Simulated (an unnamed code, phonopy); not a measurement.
# AlP: pressure against volume, fitted and tested on a withheld row

The database entry behind the starting cell differs from later determinations by our own check (0.1 to 0.3 % short, probably kX units), so it need not match the best structure at ambient conditions.

System: AlP, 1 Al and 1 P in the cell, space group F-43m. From the study “AlP (F-43m): phonons against volume”.

Method: DFT LDA, scalar-relativistic, plane waves, PAW (unnamed code). Settings shared by all rows: cutoff 420 eV. The log warns that the k-mesh is coarse for the response calculation and asks for a check on a denser one.

The table, with one value held back:

| volume (Å³/atom) | pressure (GPa) |
| --- | --- |
| 19.455 | 2.920 |
| 19.756 | 1.404 |
| 20.057 | ? |
| 20.358 | -1.301 |
| 20.658 | -2.505 |
| 21.059 | -3.973 |

Choose a law, fit it, and give the withheld pressure (volume = 20.057 Å³/atom).

**Law.** The bulk modulus is B = −dP/d ln V, and it changes with volume, so the pressure is fitted as a parabola in u = ln(V/20.358). In symbols, P = c0 + c1 u + c2 u², with pressure in GPa.

**Fit.** Least squares on 5 rows gives c0 = -1.30232, c1 = -84.9107 and c2 = 178.771.

| volume (Å³/atom) | u | computed | fit | computed − fit |
| --- | --- | --- | --- | --- |
| 19.455 | -0.04537 | 2.920 | 2.9181 | 0.0019 |
| 19.756 | -0.030017 | 1.404 | 1.4075 | -0.0035 |
| 20.358 | 0 | -1.301 | -1.3023 | 0.0013 |
| 20.658 | 0.014629 | -2.505 | -2.5062 | 0.0012 |
| 21.059 | 0.033854 | -3.973 | -3.9720 | -0.0010 |

At V = 20.358, where u = 0, the slope gives B = −dP/d ln V = 84.9 GPa. The fit crosses zero pressure at u = -0.0149, V = 20.06 Å³/atom.

**Prediction.** At volume = 20.057 Å³/atom, u = -0.014896, so the law predicts 0.0022 GPa. The computed value is -0.001 GPa, 0.0032 below the prediction. The row lies between fitted rows, so this is an interpolation. The miss is 1.6 times the rms residual of the fit, 0.0020.

Wall times in the study that this comes from, which may hold more runs than are used here (unnamed code, LDA, AlP, 2 atoms, cutoff 420 eV), all on 4 threads of Arm Neoverse V1, shared host:

| run | k-mesh | q-mesh | runs | wall time |
| --- | --- | --- | --- | --- |
| SCF | 6×6×6 | – | 1 | 0.36 s |
| cell relaxation | 8×8×8 | – | 2 | 0.96 to 1.8 s each |
| DFPT phonons | 8×8×8 | 4×4×4 | 6 | 36 to 40 s each |
| SCF | 8×8×8 | – | 5 | 0.46 to 0.48 s each |

[Hosts, paths, dates, database ids (printed as entryN), source tags and the programs' standing remarks are cut or masked in the printed files.]

[A step with changed settings may run another functional than the one named; its input shows which.]
